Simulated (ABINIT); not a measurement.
# A GW chain in ABINIT: TlBiSe2 (R-3m)

How does a plane-wave GW calculation on TlBiSe2 (R-3m) run from the first input to the gap?

Program: ABINIT 10.8.3. Level of theory: PBEsol and many-body steps on it, plane waves. Results are calculated unless marked as measured.

### 1. Set-up

Symmetry: R-3m, No. 166, trigonal system. Conventional cell: a = 4.282 Å, b = 4.282 Å, c = 22.755 Å, α = 90.00°, β = 90.00°, γ = 120.00°. Nearest to Tl lie 6 Se at 3.28 Å. Bi has 6 Se at 2.97 Å nearest. Se has 3 Bi at 2.97 Å and 3 Tl at 3.28 Å nearest. Farther neighbours and most contacts between anions are not listed.

The cell and positions are those that the Materials Project relaxed with its own functionals (PBE, PBE+U or r2SCAN), kept fixed. Spin-orbit coupling is left out unless a step names it.

### 2. Ground state

This step: ABINIT 10.8.3; DFT, PBEsol, plane waves, norm-conserving pseudopotentials.

The ground-state density comes first.

run.abi

```
acell 3*1.0 Angstrom
rprim 
  2.141164201300 1.236201728000 7.584980690000
  -2.141164201300 1.236201728000 7.584980690000
  0.000000000000 -2.472403456000 7.584980690000
ntypat 3
znucl 81 83 34
natom 4
typat 1 2 3 3
xred 
  0.500000000000 0.500000000000 0.500000000000
  0.000000000000 0.000000000000 0.000000000000
  0.738803630000 0.738803630000 0.738803630000
  0.261196370000 0.261196370000 0.261196370000
pp_dirpath "pseudos"
pseudos "Tl.upf, Bi.upf, Se.upf"
ecut 48
ngkpt 4 4 4
nshiftk 1
shiftk 0 0 0
kptopt 1
chksymbreak 0
nband 52
occopt 1
tolvrs 1e-08
nstep 60
prtwf 0
optforces 0
optstress 0
indata_prefix "in"
outdata_prefix "out"
tmpdata_prefix "tmp"
```

Run with:

```
$ OMP_NUM_THREADS=1 mpirun -n 8 abinit run.abi > log
```

Numbers of over 12 decimals in the logs are rounded to 6 here.

Log:

```text
.Version 10.8.3 of ABINIT. v10.8.2 released Aug 2026.

 Symmetries : space group R-3 m (#166); Bravais hR (rhombohedral)
================================================================================
 Values of the parameters that define the memory need of the present run
     intxc =       0    ionmov =       0      iscf =       7    lmnmax =       6
     lnmax =       6     mgfft =      96  mpssoang =       3    mqgrid =    3001
     natom =       4  nloc_mem =       1    nspden =       1   nspinor =       1
    nsppol =       1      nsym =      12    n1xccc =    2501    ntypat =       3
    occopt =       1   xclevel =       2
-    mband =          52        mffmem =           1         mkmem =           2
       mpw =       12936          nfft =      884736          nkpt =          13
================================================================================
  Rough estimation (10% accuracy) of disk space for files :
================================================================================

--------------------------------------------------------------------------------
------------- Echo of variables that govern the present computation ------------
--------------------------------------------------------------------------------
 -outvars: echo values of preprocessed input variables --------
            acell      1.8897261259E+00  1.8897261259E+00  1.8897261259E+00 Bohr

      chksymbreak           0
             ecut      4.80000000E+01 Hartree
-          fftalg         312

              ixc     -116133
              kpt      0.00000000E+00  0.00000000E+00  0.00000000E+00
                       2.50000000E-01  0.00000000E+00  0.00000000E+00
                       5.00000000E-01  0.00000000E+00  0.00000000E+00
                       2.50000000E-01  2.50000000E-01  0.00000000E+00
                       5.00000000E-01  2.50000000E-01  0.00000000E+00
                      -2.50000000E-01  2.50000000E-01  0.00000000E+00
                       5.00000000E-01  5.00000000E-01  0.00000000E+00
                       2.50000000E-01  2.50000000E-01  2.50000000E-01
                       5.00000000E-01  2.50000000E-01  2.50000000E-01
                      -2.50000000E-01  2.50000000E-01  2.50000000E-01
                       5.00000000E-01  5.00000000E-01  2.50000000E-01
[...]
kptrlatt        4    0    0      0    4    0      0    0    4
          kptrlen      3.23697114E+01
P           mkmem           2
            natom           4
            nband          52
            ngfft          96      96      96
             nkpt          13
            nstep          60
             nsym          12
           ntypat           3
              occ      2.000000  2.000000  2.000000  2.000000  2.000000  2.000000
                       2.000000  2.000000  2.000000  2.000000  2.000000  2.000000
                       2.000000  2.000000  2.000000  2.000000  2.000000  2.000000
                       2.000000  2.000000  2.000000  2.000000  2.000000  2.000000
                       2.000000  2.000000  2.000000  2.000000  2.000000  2.000000
                       2.000000  2.000000  2.000000  2.000000  2.000000  2.000000
                       2.000000  2.000000  2.000000  2.000000  2.000000  2.000000
                       2.000000  2.000000  2.000000  2.000000  0.000000  0.000000
                       0.000000  0.000000  0.000000  0.000000
        optforces           0
        optstress           0
            prtwf           0
            rprim      2.1411642013E+00  1.2362017280E+00  7.5849806900E+00
[...]
spgroup         166

           tolvrs      1.00000000E-08

             xred      5.0000000000E-01  5.0000000000E-01  5.0000000000E-01
[...]
znucl       81.00000   83.00000   34.00000

================================================================================

 chkinp: Checking input parameters for consistency.

================================================================================
== DATASET  1 ==================================================================
-   mpi_nproc: 8, omp_nthreads: 1 (-1 if OMP is not activated)
-    --> not optimal distribution: autoparal keyword recommended in input file <--

--- !DatasetInfo
iteration_state: {dtset: 1, }
dimensions: {natom: 4, nkpt: 13, mband: 52, nsppol: 1, nspinor: 1, nspden: 1, mpw: 12936, }
cutoff_energies: {ecut:  48.0, pawecutdg:  -1.0, }
electrons: {nelect:   9.20000000E+01, charge:   0.00000000E+00, occopt:   1.00000000E+00, tsmear:   1.00000000E-02, }

 Real(R)+Recip(G) space primitive vectors, cartesian coordinates (Bohr,Bohr^-1):
 R(1)=  4.0462139  2.3360827 14.3335362  G(1)=  0.1235723  0.0713445  0.0232555
 R(2)= -4.0462139  2.3360827 14.3335362  G(2)= -0.1235723  0.0713445  0.0232555
 R(3)=  0.0000000 -4.6721654 14.3335362  G(3)=  0.0000000 -0.1426890  0.0232555
 Unit cell volume ucvol=  8.1290848E+02 bohr^3
 Angles (23,13,12)=  3.11371524E+01  3.11371524E+01  3.11371524E+01 degrees

 getcut: wavevector=  0.0000  0.0000  0.0000  ngfft=  96  96  96
         ecut(hartree)=     48.000   => boxcut(ratio)=   2.04178

--- Pseudopotential description ------------------------------------------------
- Tl Generated using ONCVPSP code by D. R. Hamann
- 81.00000  21.00000  180301                  znucl, zion, pspdat
12 -116133 2 -1 2008                          pspcod,pspxc,lmax,lloc,mmax
     nproj     2     2     2
  pspatm : epsatm=   25.94155489
         --- l  ekb(1:nproj) -->
[...]
pspatm: atomic psp has been read  and splines computed

- Bi Generated using ONCVPSP code by D. R. Hamann
- 83.00000  23.00000  180301                  znucl, zion, pspdat
12 -116133 2 -1 1472                          pspcod,pspxc,lmax,lloc,mmax
     nproj     2     2     2
  pspatm : epsatm=   28.42398882
         --- l  ekb(1:nproj) -->
[...]
pspatm: atomic psp has been read  and splines computed

- Se Generated using ONCVPSP code by D. R. Hamann
- 34.00000  24.00000  180301                  znucl, zion, pspdat
12 -116133 2 -1 1198                          pspcod,pspxc,lmax,lloc,mmax
     nproj     2     2     2
  pspatm : epsatm=   25.27915816
         --- l  ekb(1:nproj) -->
[...]
pspatm: atomic psp has been read  and splines computed

   9.65299512E+03                                ecore*ucvol(ha*bohr**3)
--------------------------------------------------------------------------------

_setup2: Arith. and geom. avg. npw (full set) are   12910.203   12910.193

================================================================================

--- !BeginCycle
iteration_state: {dtset: 1, }
solver: {iscf: 7, nstep: 60, nline: 4, wfoptalg: 0, }
tolerances: {tolvrs: 1.00E-08, }

     iter   Etot(hartree)      deltaE(h)  residm     vres2
 ETOT  1  -1093.9856572852    -1.094E+03 1.085E+00 2.178E+03
 ETOT  2  -1099.6363315454    -5.651E+00 1.778E-02 4.489E+03
 ETOT  3  -1099.7293998963    -9.307E-02 2.774E-03 8.233E+02
 ETOT  4  -1099.7437874824    -1.439E-02 9.451E-04 1.709E+02
 ETOT  5  -1099.7474604884    -3.673E-03 1.057E-03 9.620E+00
 ETOT  6  -1099.7476466406    -1.862E-04 2.021E-04 3.084E-01
 ETOT  7  -1099.7476523871    -5.746E-06 1.795E-04 3.315E-02
 ETOT  8  -1099.7476531204    -7.333E-07 7.978E-05 2.023E-03
 ETOT  9  -1099.7476531459    -2.553E-08 7.620E-04 3.129E-04
 ETOT 10  -1099.7476531520    -6.046E-09 6.617E-04 3.312E-07
 ETOT 11  -1099.7476531521    -9.823E-11 3.140E-03 4.205E-08
 ETOT 12  -1099.7476531520     8.890E-11 3.349E-04 2.398E-09

 At SCF step   12       vres2   =  2.40E-09 < tolvrs=  1.00E-08 =>converged.

--- !ResultsGS
iteration_state: {dtset: 1, }
comment   : Summary of ground state results
lattice_vectors:
- [  4.0462139,   2.3360827,  14.3335362, ]
- [ -4.0462139,   2.3360827,  14.3335362, ]
- [  0.0000000,  -4.6721654,  14.3335362, ]
lattice_lengths: [  15.07579,   15.07579,   15.07579, ]
lattice_angles: [ 31.137,  31.137,  31.137, ] # degrees, (23, 13, 12)
lattice_volume:   8.1290848E+02
convergence: {deltae:  8.890E-11, res2:  2.398E-09, residm:  3.349E-04, diffor:  0.000E+00, }
etotal    :  -1.09974765E+03
entropy   :   0.00000000E+00
fermie    :   2.30618568E-01
cartesian_stress_tensor: null
pressure_GPa: null
xred      :
- [  5.0000E-01,   5.0000E-01,   5.0000E-01, Tl]
- [  0.0000E+00,   0.0000E+00,   0.0000E+00, Bi]
- [  7.3880E-01,   7.3880E-01,   7.3880E-01, Se]
- [  2.6120E-01,   2.6120E-01,   2.6120E-01, Se]
cartesian_forces: null
force_length_stats: {min: null, max: null, mean: null, }

 Integrated electronic density in atomic spheres:
 ------------------------------------------------
 Atom  Sphere_radius  Integrated_density
[...]
4        2.00000         21.19094923
================================================================================

 ----iterations are completed or convergence reached----

 Mean square residual over all n,k,spin=   51.207E-08; max=  33.489E-05
 reduced coordinates (array xred) for    4 atoms
       0.500000000000      0.500000000000      0.500000000000
       0.000000000000      0.000000000000      0.000000000000
       0.738803630000      0.738803630000      0.738803630000
       0.261196370000      0.261196370000      0.261196370000
 rms dE/dt=  0.0000E+00; max dE/dt=  0.0000E+00; dE/dt below (all hartree)
    1       0.000000000000      0.000000000000      0.000000000000
    2       0.000000000000      0.000000000000      0.000000000000
    3       0.000000000000      0.000000000000      0.000000000000
    4       0.000000000000      0.000000000000      0.000000000000

 cartesian coordinates (angstrom) at end:
    1      0.000000     0.000000    11.377471
    2      0.000000     0.000000     0.000000
    3      0.000000    -0.000000    16.811434
    4     -0.000000     0.000000     5.943508
 length scales=  1.889726125908  1.889726125908  1.889726125908 bohr
              =  1.000000000000  1.000000000000  1.000000000000 angstroms
 prteigrs : about to open file out_EIG
 Fermi (or HOMO) energy (hartree) =   0.23062   Average Vxc (hartree)=  -0.36725
 Eigenvalues (hartree) for nkpt=  13  k points:
 kpt#   1, nband= 52, wtk=  0.01563, kpt=  0.0000  0.0000  0.0000 (reduced coord)
  -7.38285   -7.38285   -5.41740   -5.16567   -5.16567   -5.16553   -5.16553   -5.16552
  -5.16552   -4.40953   -3.13997   -3.13997   -3.13994   -2.39047   -2.39047   -2.38960
  -1.50455   -1.50455   -1.50455   -1.50455   -1.50454   -1.50454   -1.50438   -1.50438
  -1.50438   -1.50438   -0.61449   -0.61449   -0.61427   -0.61395   -0.61395   -0.28058
  -0.22570   -0.16598   -0.16598   -0.16464   -0.16347   -0.16347   -0.11270    0.02639
   0.15851    0.16030    0.16030    0.18375    0.18375    0.23062    0.23582    0.29115
   0.29115    0.41479    0.43501    0.43501
 prteigrs : prtvol=0 or 1, do not print more k-points.

--- !EnergyTerms
iteration_state     : {dtset: 1, }
comment             : Components of total free energy in Hartree
kinetic             :  4.10162413950972E+02
hartree             :  4.12265557860309E+02
xc                  : -1.27236864729727E+02
Ewald energy        : -5.04152698537031E+02
psp_core            :  1.18746395284975E+01
local_psp           : -1.15796547266804E+03
non_local_psp       : -1.44695228556947E+02
total_energy        : -1.09974765315197E+03
total_energy_eV     : -2.99256581630294E+04
band_energy         : -1.81632056566603E+02

== END DATASET(S) ==============================================================
================================================================================

 -outvars: echo values of variables after computation  --------
           etotal     -1.0997476532E+03
            nband          52
             nkpt          13
          spgroup         166
 [... the other variables as echoed above ...]

 Calculation completed.
```

Run time: 2.2 min. Hardware: 8 MPI ranks of Arm Neoverse V2, shared host; peak memory 2.4 GiB; 17 min of CPU time.

Numbers from this step:

- total energy: -29925.6582 eV
- gap: 0.1415 eV
- k of the valence top: 0, 0, 0
- k of the conduction bottom: 0, 0, 0
- least direct gap: 0.1415 eV

The gap is direct, at Γ.

[end of part 1 of 3]

[Paths, hosts, dates, memory and timing lines, banners, echoed tables and standing remarks are left out of the program output.]

[Logs are printed without paths, hosts, clocks, repeated set-up lines and the standing remarks that a program may print on its own settings, such as how far it seeks lower states.]

[Runs of the session that timed out or met a known fault of the program may be left out.]

[Hosts, paths, dates, database ids (printed as entryN), source tags and the programs' standing remarks are cut or masked in the printed files.]

[G0W0 gaps are taken among the corrected bands and points alone; a level outside them can change the order at an edge.]

[Where the unnamed code stands beside ABINIT at settings called matched, ABINIT's density can come from a denser mesh and the files from another edition; pairs whose starting gaps differed by over 0.03 eV were left out, so agreement reads better than it is.]
